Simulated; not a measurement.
# V_N (site 1) (0) in a 120-atom cell of Be3N2 (P6_3/mmc)

Wanted: the geometry of V_N (site 1) at charge 0 in Be3N2 (P6_3/mmc), and the states that it brings. We take a cell of 120 host atoms with 1 N taken out.

Program: an electronic-structure code. Level of theory: plane-wave PAW DFT, PBEsol and r2SCAN; relaxation and single points of a defect supercell. Results are calculated unless marked as measured.

**1. The structure**

The cell holds 119 atoms: 72 Be and 47 N. Its edges and angles: a = 9.829 Å, b = 9.829 Å, c = 9.710 Å, α = 90.0°, β = 90.0°, γ = 120.0°. It derives from Be3N2 (space group P6_3/mmc). Nearest the centre at fractional (0.500, 0.500, 0.500): Be42 at 1.81 Å, Be95 at 1.81 Å, Be94 at 1.81 Å, Be70 at 1.81 Å, Be101 at 1.81 Å, Be6 at 1.81 Å, Be103 at 2.43 Å, Be106 at 2.43 Å.

Known beforehand: the electronic dielectric constant, (4.54, 4.54, 5.47), and the static one, (11.71, 11.71, 32.82), from a response run on this crystal (DFPT, PBEsol) at that run's own cell.

The cell's shortest repeat is 9.7 Å.

The total moment is held at 1 μB.

**2. Relaxing the atoms, PBEsol**

Each atom starts 0.05 Å or so off its site in a random direction: a symmetric start keeps its symmetry, and would miss off-centre moves and Jahn–Teller distortions. Forces are taken at one point at (¼, ¼, ¼). The electron count is odd, so at least one spin is unpaired; this run locks the moment at 1 μB.

Contents of q0_M1.relax/input.yaml:

```yaml
crystal:
  lattice:
    - [4.25594168, 2.45716908, 0.0]
    - [-4.25594168, 2.45716908, 0.0]
    - [0.0, 0.0, 9.71005664]
  atoms:
    - { symbol: Be, position: [0.0, 0.66666667, 0.07824696] }
    - { symbol: Be, position: [0.33333333, 0.33333333, 0.07824696] }
    - { symbol: Be, position: [0.66666667, 0.0, 0.07824696] }
    - { symbol: Be, position: [0.0, 0.33333333, 0.57824696] }
    - { symbol: Be, position: [0.33333333, 0.0, 0.57824696] }
    - { symbol: Be, position: [0.66666667, 0.66666667, 0.57824696] }
    - { symbol: Be, position: [0.0, 0.33333333, 0.92175304] }
    - { symbol: Be, position: [0.33333333, 0.0, 0.92175304] }
    - { symbol: Be, position: [0.66666667, 0.66666667, 0.92175304] }
    - { symbol: Be, position: [0.0, 0.66666667, 0.42175304] }
    - { symbol: Be, position: [0.33333333, 0.33333333, 0.42175304] }
    - { symbol: Be, position: [0.66666667, 0.0, 0.42175304] }
    - { symbol: Be, position: [0.0, 0.0, 0.25] }
    - { symbol: Be, position: [0.33333333, 0.66666667, 0.25] }
    - { symbol: Be, position: [0.66666667, 0.33333333, 0.25] }
    - { symbol: Be, position: [0.0, 0.0, 0.75] }
    - { symbol: Be, position: [0.33333333, 0.66666667, 0.75] }
    - { symbol: Be, position: [0.66666667, 0.33333333, 0.75] }
    - { symbol: "N", position: [0.0, 0.0, 0.0] }
    - { symbol: "N", position: [0.33333333, 0.66666667, 0.0] }
    - { symbol: "N", position: [0.66666667, 0.33333333, 0.0] }
    - { symbol: "N", position: [0.0, 0.0, 0.5] }
    - { symbol: "N", position: [0.33333333, 0.66666667, 0.5] }
    - { symbol: "N", position: [0.66666667, 0.33333333, 0.5] }
    - { symbol: "N", position: [0.0, 0.66666667, 0.25] }
    - { symbol: "N", position: [0.33333333, 0.33333333, 0.25] }
    - { symbol: "N", position: [0.66666667, 0.0, 0.25] }
    - { symbol: "N", position: [0.0, 0.33333333, 0.75] }
    - { symbol: "N", position: [0.33333333, 0.0, 0.75] }
    - { symbol: "N", position: [0.66666667, 0.66666667, 0.75] }
  supercell: [2, 2, 1]
  defects: [{ vacancy: 111 }]
basis:
  ecutwfc: 420
  xc_grid: 2
hamiltonian:
  xc: pbesol
kpoints:
  mp_grid: { grid: [1, 1, 1], shift: [0.25, 0.25, 0.25] }
magnetization:
  spin_polarized: true
  initial_magnetization: 1
  spin_locking: { lock_magnetization: hard }
scf:
  occupations: { method: fixed }
  max_iter: 100
output:
  forces: true
  charged_corrections:
    epsilon: [4.54, 4.54, 5.47]
    static_epsilon: [11.71, 11.71, 32.82]
relax:
  f_tol: 0.02
  max_steps: 80
  random_displacement: { amplitude: 0.05, seed: 2716 }
checkpoint:
  write: "../q0_M1.relax.run"
  compress: false
  write_wavefunctions: true
  write_every: 100000
```

Command:

```sh
dft run input.yaml --threads 4 --pin off --max-ram 7536MiB --backend cpu --events-out ev --progress --plain --runs-dir out
```

Numbers of over 12 decimals in the logs are rounded to 6 here.

Output:

```text
[... repeated set-up lines and file paths are left out, and long positions are rounded to six places ...]
Engine: dft, aarch64-unknown-linux-gnu
Pseudopotentials: kind: paw
Pseudopotential: Be, paw, valence charge 2, recommended cutoff 420 eV (normal), Be.paw
Pseudopotential: N, paw, valence charge 5, recommended cutoff 420 eV (normal), N.paw
Functional definition: PBEsol
  exchange = pbesol_x
  correlation = pbesol_c
Crystal: 119 atoms, lattice volume = 812.349 Å³
Basis set: ecut = 420 eV, 15933 PW (Γ), exchange–correlation on 144×144×144 points (8 copies of the dense FFT grid, shifted against one another)
Bands: 309, of which v1, the nominal top of the filled ones, is band 190 counted from 1 (189 counted from 0)
Symmetry: 1 space group operations
k-points: 1
Non-local potential: Be, projectors of the file, l = 0: 2, l = 1: 2, l = 2: 1
Non-local potential: N, projectors of the file, l = 0: 2, l = 1: 2, l = 2: 1
PAW form: soft (Blöchl's): semilocal exchange-correlation on the pseudo side does not see the compensation charge
PAW frozen core: Be, regenerated for the run's functional, and the local potential with it (the file was generated under x = pbe(κ = 0.804, μ = 0.219515), c = pbe(β = 0.066725))
PAW frozen core: N, regenerated for the run's functional, and the local potential with it (the file was generated under x = pbe(κ = 0.804, μ = 0.219515), c = pbe(β = 0.066725))
PAW one-centre angular grid: Be, 110 points (default); XC on 64 Gauss nodes
PAW one-centre angular grid: N, 110 points (default); XC on 64 Gauss nodes
Initial density: superposition of atomic densities (chi_scale 0.1, normalization cell, long waves kept (reshape's long-wave potential 0.24 eV rms))
Starting moments: Σ|m| = 1 μB on 119 of 119 sites
Initial wavefunctions: pseudopotential atomic-orbital guess
Functional: x = pbesol(κ = 0.804, μ = 0.123457), c = pbesol(β = 0.046)
SCF iter   1: F=—  HF=-24459.718613 eV  |F-HF|=—  |Δ(HF+E_count)|=         —  Δρ=5.91e-2 (↑5.87e-2 ↓5.91e-2)  dr2=1.31e2  dr2_m=5.09e-2  M=1.000 μB ∫|m|=1.001 μB  β_m=0.30  ethr=3.10e-3  ⟨swp⟩=6.0  Hψ=2276  notcnv=0  defer=234
preconditioner: auto → Resta (q_TF=auto, 2.403 Å⁻¹)  ε∞=3.4  [insulator: Δε(μ)=0.368 eV  Ē_g=16.307 eV  n_scr=198 (ndim 8)  ℏωp=25.4 eV  f_vac=0.000  ε∞_Penn≈3.4]
spin=Collinear: Resta preconditioning applied to the charge; magnetization (m = ρ↑ − ρ↓) channel mixes plain (no charge-response kernel on spin).
SCF iter   2: F=—  HF=-24429.204903 eV  |F-HF|=—  |Δ(HF+E_count)|=    3.05e1  Δρ=3.06e-2 (↑3.04e-2 ↓3.06e-2)  dr2=3.55e1  dr2_m=2.49e-2  M=1.000 μB ∫|m|=1.004 μB  β_m=0.45  ethr=3.10e-3  ⟨swp⟩=2.0  Hψ=1018  notcnv=0  defer=230
SCF iter   3: F=—  HF=-24419.842133 eV  |F-HF|=—  |Δ(HF+E_count)|=    9.36e0  Δρ=1.23e-2 (↑1.23e-2 ↓1.22e-2)  dr2=3.05e0  dr2_m=6.56e-3  M=1.000 μB ∫|m|=1.032 μB  β_m=0.71  ethr=3.10e-3  ⟨swp⟩=2.0  Hψ=874  notcnv=0  defer=235
SCF iter   4: F=—  HF=-24419.381209 eV  |F-HF|=—  |Δ(HF+E_count)|=   4.61e-1  Δρ=1.88e-3 (↑1.88e-3 ↓1.53e-3)  dr2=1.09e-1  dr2_m=1.12e-3  M=1.000 μB ∫|m|=1.054 μB  β_m=0.68  ethr=8.04e-4  ⟨swp⟩=2.5  Hψ=660  notcnv=0  defer=234
SCF iter   5: F=—  HF=-24419.371956 eV  |F-HF|=—  |Δ(HF+E_count)|=   9.25e-3  Δρ=6.40e-4 (↑6.05e-4 ↓6.40e-4)  dr2=1.10e-2  dr2_m=4.96e-5  M=1.000 μB ∫|m|=1.047 μB  β_m=0.72  ethr=2.88e-5  ⟨swp⟩=2.5  Hψ=711  notcnv=0  defer=235
SCF iter   6: F=—  HF=-24419.373640 eV  |F-HF|=—  |Δ(HF+E_count)|=   1.68e-3  Δρ=2.02e-4 (↑2.02e-4 ↓2.02e-4)  dr2=8.32e-4  dr2_m=6.49e-6  M=1.000 μB ∫|m|=1.049 μB  β_m=0.80  ethr=2.89e-6  ⟨swp⟩=2.0  Hψ=756  notcnv=0  defer=235
SCF iter   7: F=—  HF=-24419.373930 eV  |F-HF|=—  |Δ(HF+E_count)|=   2.90e-4  Δρ=7.33e-5 (↑7.33e-5 ↓7.20e-5)  dr2=1.57e-4  dr2_m=3.79e-7  M=1.000 μB ∫|m|=1.049 μB  β_m=0.72  ethr=2.19e-7  ⟨swp⟩=2.0  Hψ=902  notcnv=0  defer=235
SCF iter   8: F=—  HF=-24419.373910 eV  |F-HF|=—  |Δ(HF+E_count)|=   1.96e-5  Δρ=2.52e-5 (↑2.52e-5 ↓1.86e-5)  dr2=1.54e-5  dr2_m=4.71e-7  M=1.000 μB ∫|m|=1.049 μB  β_m=0.70  ethr=4.14e-8  ⟨swp⟩=2.0  Hψ=769  notcnv=0  defer=235
SCF iter   9: F=—  HF=-24419.373910 eV  |F-HF|=—  |Δ(HF+E_count)|=   3.57e-7  Δρ=7.95e-6 (↑7.95e-6 ↓5.54e-6)  dr2=1.05e-6  dr2_m=5.28e-8  M=1.000 μB ∫|m|=1.049 μB  β_m=0.83  ethr=2.64e-9  ⟨swp⟩=3.0  Hψ=1276  notcnv=0
SCF iter  10: F=-24419.373910 eV  HF=-24419.373910 eV  |F-HF|=1.95e-7  |Δ(HF+E_count)|=   2.70e-7  Δρ=4.23e-6 (↑4.23e-6 ↓2.12e-6)  dr2=3.60e-7  dr2_m=2.42e-8  M=1.000 μB ∫|m|=1.049 μB  ethr=2.76e-10  ⟨swp⟩=2.5  Hψ=1006  notcnv=0
SCF 1 converged in 10 iterations: F = -24419.373910 eV  dr2 = 3.60e-7
  greatest PAW one-centre occupation: 0.791 electrons in one spin orbital (limit 2), on the N atom at site 116 (counted from 0), in its partial waves of l = 0
relax step   1: F+E_penalty+E_count = -24419.37390986 eV  Δ(F+E_penalty+E_count) = +0.000e0 eV  max|allowed force component| = 1.771e0 eV/Å  Δτ_max = 0.0000 Å  (10 SCF iters, dr2 threshold 1.00e-5 eV, accepted)
[... the SCF cycles and remarks between the steps are left out from here to the last step ...]
relax step   2: F+E_penalty+E_count = -24421.19044096 eV  Δ(F+E_penalty+E_count) = -1.817e0 eV  max|allowed force component| = 9.837e-1 eV/Å  Δτ_max = 0.0711 Å  (5 SCF iters, dr2 threshold 1.00e-4 eV, accepted)
relax step   3: F+E_penalty+E_count = -24422.07730702 eV  Δ(F+E_penalty+E_count) = -8.869e-1 eV  max|allowed force component| = 2.960e-1 eV/Å  Δτ_max = 0.1642 Å  (6 SCF iters, dr2 threshold 6.05e-5 eV, accepted)
relax step   4: F+E_penalty+E_count = -24422.14127642 eV  Δ(F+E_penalty+E_count) = -6.397e-2 eV  max|allowed force component| = 3.666e-1 eV/Å  Δτ_max = 0.0785 Å  (7 SCF iters, dr2 threshold 7.93e-6 eV, accepted)
relax step   5: F+E_penalty+E_count = -24422.18931414 eV  Δ(F+E_penalty+E_count) = -4.804e-2 eV  max|allowed force component| = 1.846e-1 eV/Å  Δτ_max = 0.0309 Å  (6 SCF iters, dr2 threshold 1.22e-5 eV, accepted)
relax step   6: F+E_penalty+E_count = -24422.21905814 eV  Δ(F+E_penalty+E_count) = -2.974e-2 eV  max|allowed force component| = 2.192e-1 eV/Å  Δτ_max = 0.0359 Å  (7 SCF iters, dr2 threshold 8.65e-6 eV, accepted)
relax step   7: F+E_penalty+E_count = -24422.24890625 eV  Δ(F+E_penalty+E_count) = -2.985e-2 eV  max|allowed force component| = 1.588e-1 eV/Å  Δτ_max = 0.0460 Å  (7 SCF iters, dr2 threshold 1.22e-5 eV, accepted)
relax step   8: F+E_penalty+E_count = -24422.20471595 eV  Δ(F+E_penalty+E_count) = +4.419e-2 eV  max|allowed force component| = 3.596e-1 eV/Å  Δτ_max = 0.0852 Å  (7 SCF iters, dr2 threshold 1.33e-5 eV, rejected (line search))
relax step   9: F+E_penalty+E_count = -24422.26990518 eV  Δ(F+E_penalty+E_count) = -2.100e-2 eV  max|allowed force component| = 1.005e-1 eV/Å  Δτ_max = 0.0426 Å  (8 SCF iters, accepted)
relax step  10: F+E_penalty+E_count = -24422.13070593 eV  Δ(F+E_penalty+E_count) = +1.392e-1 eV  max|allowed force component| = 4.257e-1 eV/Å  Δτ_max = 0.1000 Å  (7 SCF iters, dr2 threshold 4.05e-6 eV, rejected (line search))
relax step  11: F+E_penalty+E_count = -24422.27604644 eV  Δ(F+E_penalty+E_count) = -6.141e-3 eV  max|allowed force component| = 2.238e-2 eV/Å  Δτ_max = 0.0174 Å  (9 SCF iters, accepted)
SCF iter   1: F=—  HF=-24422.276614 eV  |F-HF|=—  |Δ(HF+E_count)|=         —  Δρ=1.17e-4 (↑1.17e-4 ↓1.17e-4)  dr2=6.32e-4  dr2_m=1.35e-6  M=1.000 μB ∫|m|=1.060 μB  β_m=0.30  ethr=6.76e-7  ⟨swp⟩=4.5  Hψ=1146  notcnv=0  defer=235
SCF iter   2: F=—  HF=-24422.276500 eV  |F-HF|=—  |Δ(HF+E_count)|=   1.14e-4  Δρ=7.31e-5 (↑7.31e-5 ↓7.21e-5)  dr2=2.29e-4  dr2_m=7.61e-7  M=1.000 μB ∫|m|=1.060 μB  β_m=0.52  ethr=1.67e-7  ⟨swp⟩=1.0  Hψ=634  notcnv=0  defer=229
SCF iter   3: F=—  HF=-24422.276417 eV  |F-HF|=—  |Δ(HF+E_count)|=   8.35e-5  Δρ=1.74e-5 (↑1.74e-5 ↓1.64e-5)  dr2=8.03e-6  dr2_m=9.84e-8  M=1.000 μB ∫|m|=1.060 μB  β_m=0.58  ethr=6.05e-8  ⟨swp⟩=2.0  Hψ=674  notcnv=0  defer=229
SCF iter   4: F=—  HF=-24422.276356 eV  |F-HF|=—  |Δ(HF+E_count)|=   6.06e-5  Δρ=5.94e-6 (↑5.94e-6 ↓5.46e-6)  dr2=9.56e-7  dr2_m=1.27e-8  M=1.000 μB ∫|m|=1.060 μB  β_m=0.74  ethr=2.12e-9  ⟨swp⟩=2.0  Hψ=656  notcnv=0  defer=229
iter 5 did not close the SCF: its close was put off for a magnetic moment that had not settled (scf_convergence_deferred on its scf_iter line)
SCF iter   5: F=-24422.276356 eV  HF=-24422.276356 eV  |F-HF|=2.35e-8  |Δ(HF+E_count)|=   1.17e-7  Δρ=1.25e-6 (↑1.25e-6 ↓1.19e-6)  dr2=4.24e-8  dr2_m=4.06e-10  M=1.000 μB ∫|m|=1.060 μB  β_m=0.75  ethr=2.64e-11  ⟨swp⟩=2.0  Hψ=1678  notcnv=0
SCF iter   6: F=-24422.276356 eV  HF=-24422.276356 eV  |F-HF|=4.35e-9  |Δ(HF+E_count)|=   4.54e-9  Δρ=5.17e-7 (↑5.17e-7 ↓5.08e-7)  dr2=7.31e-9  dr2_m=5.84e-11  M=1.000 μB ∫|m|=1.060 μB  ethr=1.12e-11  ⟨swp⟩=1.0  Hψ=1392  notcnv=0
SCF 12 converged in 6 iterations: F = -24422.276356 eV  dr2 = 7.31e-9
relax step  12: F+E_penalty+E_count = -24422.27635600 eV  Δ(F+E_penalty+E_count) = -3.096e-4 eV  max|allowed force component| = 1.190e-2 eV/Å  Δτ_max = 0.0028 Å  (6 SCF iters, accepted)
NSCF: frozen V_eff on 1 k-points
the band table was solved once a step of the walk had ended and its energy, with any forces and stress, was formed, with the checks that follow a solve (3123 applications of the Hamiltonian). They found nothing against the state; [...]
SCF converged after 6 iterations
Stability checked in part: among states of this total moment the steps that led to this state did not find it unstable. No probe was made; neither looks for a lower state of another moment (fixed_total_moment; see scf.lower_state_search)
Magnetization: 1.0000 μB (190.0000 up, 189.0000 down)
Absolute magnetization: 1.0618 μB (∫|ρ↑−ρ↓|, with the PAW one-centre terms)
Spin contamination: 0.0029 ħ² per cell (⟨S²⟩ above its minimum at these occupations)
Per-site moments (μB) at R_I (Å): [(6.219427199620153e-5, 0.687963), (6.66008498874609e-5, 0.688220), (6.243893785224297e-5, 0.687978), [... 116 left out ...]
Free energy (F): -24422.276356 eV
Harris-Foulkes:  -24422.276356 eV  (|F-HF|=4.35e-9)
Internal energy: -24422.276356 eV  (E = F + TS)
E sigma→0 (E₀):  -24422.276356 eV
Fermi energy:    10.842976 (↑ 10.842976, ↓ 8.099493) eV
--- Per-component energies (eV) ---
  E_band       = 635.838519
  E_kinetic    = 7837.588387
  E_local      = -9817.872894  (includes V_loc(G=0)·N_el)
  E_nonlocal   = 2475.596813
  E_hartree    = 3159.450712
  E_xc         = -4274.700070
  E_vxc        = -5155.766405  (∫ρ·V_xc dr)
  E_paw        = -9898.549940  (= ΣΔE_a)
  E_vpaw       = -1022.612727  (= ΣTr[D̂ρ^β])
  E_aug_tail   = 0.004548  (compensation charges beyond the density's cutoff)
  E_ewald      = -13905.800812
  E_core_change = 2.006900  (= ΣΔE_core)
  E_smearing   = -0.000000  (= −TS)
  E_closure    = -0.000000  (closes the sum)
  Σ components = -24422.276356   (vs F -24422.276356, Δ=0.00e0)
--- Forces (eV/Å), atoms counted from 1 ---
  atom   1  Be    -0.00137349     0.00034791     0.00550984
  atom   2  Be    -0.00040082     0.00054841     0.00277987
  [... 3 atoms left out ...]
  atom   6  Be     0.00067021     0.00411433    -0.00332084
  [... 35 atoms left out ...]
  atom  42  Be    -0.00408542     0.00149540     0.00501809
  [... 11 atoms left out ...]
  atom  54  N      0.00617928    -0.00137226     0.00296449
  [... 15 atoms left out ...]
  atom  70  Be     0.00413376     0.00095027     0.00868497
  [... 12 atoms left out ...]
  atom  83  N     -0.00607379     0.00103927    -0.00131219
  [... 10 atoms left out ...]
  atom  94  Be    -0.00544122    -0.00415785     0.00582891
  atom  95  Be     0.00739697    -0.00035216    -0.00777263
  [... 5 atoms left out ...]
  atom 101  Be     0.00178270    -0.00336458     0.00359725
  [... 1 atom left out ...]
  atom 103  Be    -0.00389928     0.00072768     0.00338129
  [... 2 atoms left out ...]
  atom 106  Be    -0.00639700     0.00624109    -0.00357444
  [... 13 atoms left out ...]
  max |Σ_I F_I| component: 3.98e-5 eV/Å
--- Band table (eV) ---
  k-point 0 ↑: bands = ["-8.2946", "-8.0217", "-8.0161", "-7.9154", [... 301 left out ...] "19.3508", "19.3707", "19.3906", "19.4223"]
  k-point 0 ↓: bands = ["-8.2853", "-8.0153", "-8.0056", "-7.9057", [... 301 left out ...] "19.3687", "19.3862", "19.3984", "19.4477"]
--- Relaxed structure (12 steps of the walk, 10 accepted, 0 SCFs on fresh bases) ---
  F+E_penalty+E_count = -24422.27635600 eV   max|allowed force component| = 1.190e-2 eV/Å
  atoms:
    - { symbol: Be, position: [-0.000922, 0.334361, 0.077837] }
    - { symbol: Be, position: [0.166985, 0.167207, 0.076944] }
    [... 3 atoms left out ...]
    - { symbol: Be, position: [0.320001, 0.320229, 0.574566] }
    [... 35 atoms left out ...]
    - { symbol: Be, position: [0.323040, 0.488657, 0.421770] }
    [... 11 atoms left out ...]
    - { symbol: N, position: [0.336169, 0.664509, 0.500010] }
    [... 15 atoms left out ...]
    - { symbol: Be, position: [0.488650, 0.323428, 0.421807] }
    [... 12 atoms left out ...]
    - { symbol: N, position: [0.664239, 0.336457, 0.500420] }
    [... 10 atoms left out ...]
    - { symbol: Be, position: [0.511503, 0.677280, 0.578832] }
    - { symbol: Be, position: [0.677159, 0.512063, 0.578964] }
    [... 5 atoms left out ...]
    - { symbol: Be, position: [0.680634, 0.681011, 0.426231] }
    [... 1 atom left out ...]
    - { symbol: Be, position: [0.498049, 0.498324, 0.261130] }
    [... 2 atoms left out ...]
    - { symbol: Be, position: [0.502345, 0.502574, 0.739812] }
    [... 13 atoms left out ...]
```

Run time: 5.7 min. Hardware: 4 threads of Arm Neoverse V1, shared host; peak memory 2.9 GiB; 22 min of CPU time.

Relaxation path:

```csv
step,energy less that of the first step (eV),largest force component (eV/Å)
1,0.0000,1.7709
2,-1.8165,0.9837
3,-2.7034,0.2960
4,-2.7674,0.3666
5,-2.8154,0.1846
6,-2.8451,0.2192
7,-2.8750,0.1588
8,-2.8308,0.3596
9,-2.8960,0.1005
10,-2.7568,0.4257
11,-2.9021,0.0224
12,-2.9024,0.0119
```

Relaxation steps 8, 10 were tried and not accepted.

The atoms that moved most (Å, from the sites as typed, ahead of the random displacement, the mean shift of all atoms taken out):

```csv
atom,dx,dy,dz,length
Be101,-0.001,0.136,0.040,0.141
Be6,0.000,-0.133,-0.040,0.139
Be42,0.011,-0.110,-0.004,0.110
Be70,-0.010,-0.108,-0.003,0.108
Be95,-0.011,0.107,0.003,0.108
Be103,0.000,-0.021,0.104,0.106
Be94,0.010,0.105,0.002,0.106
Be106,0.000,0.021,-0.103,0.105
```

The largest force component ends at 0.0119 eV/Å, within the tolerance of 0.02 eV/Å. The energy fell by 2.90 eV, counted from the randomly displaced start.

The atoms nearest to the centre after the run:

```csv
atom,distance (Å)
Be70,1.846
Be42,1.849
Be95,1.851
Be94,1.854
Be6,1.911
Be101,1.916
Be103,2.320
Be106,2.329
```

(Continued in part 2 of 3.)

[Logs are printed without paths, hosts, clocks, repeated set-up lines and the standing remarks that a program may print on its own settings, such as how far it seeks lower states.]

[Hosts, paths, dates, database ids (printed as entryN), source tags and the programs' standing remarks are cut or masked in the printed files.]

[A defect's name tells the site on which it was built; relaxed atoms can leave that site.]

[For some hosts the program warned that the k-mesh of the response run may be too coarse for force constants and the static dielectric constant; such warnings are not shown here.]
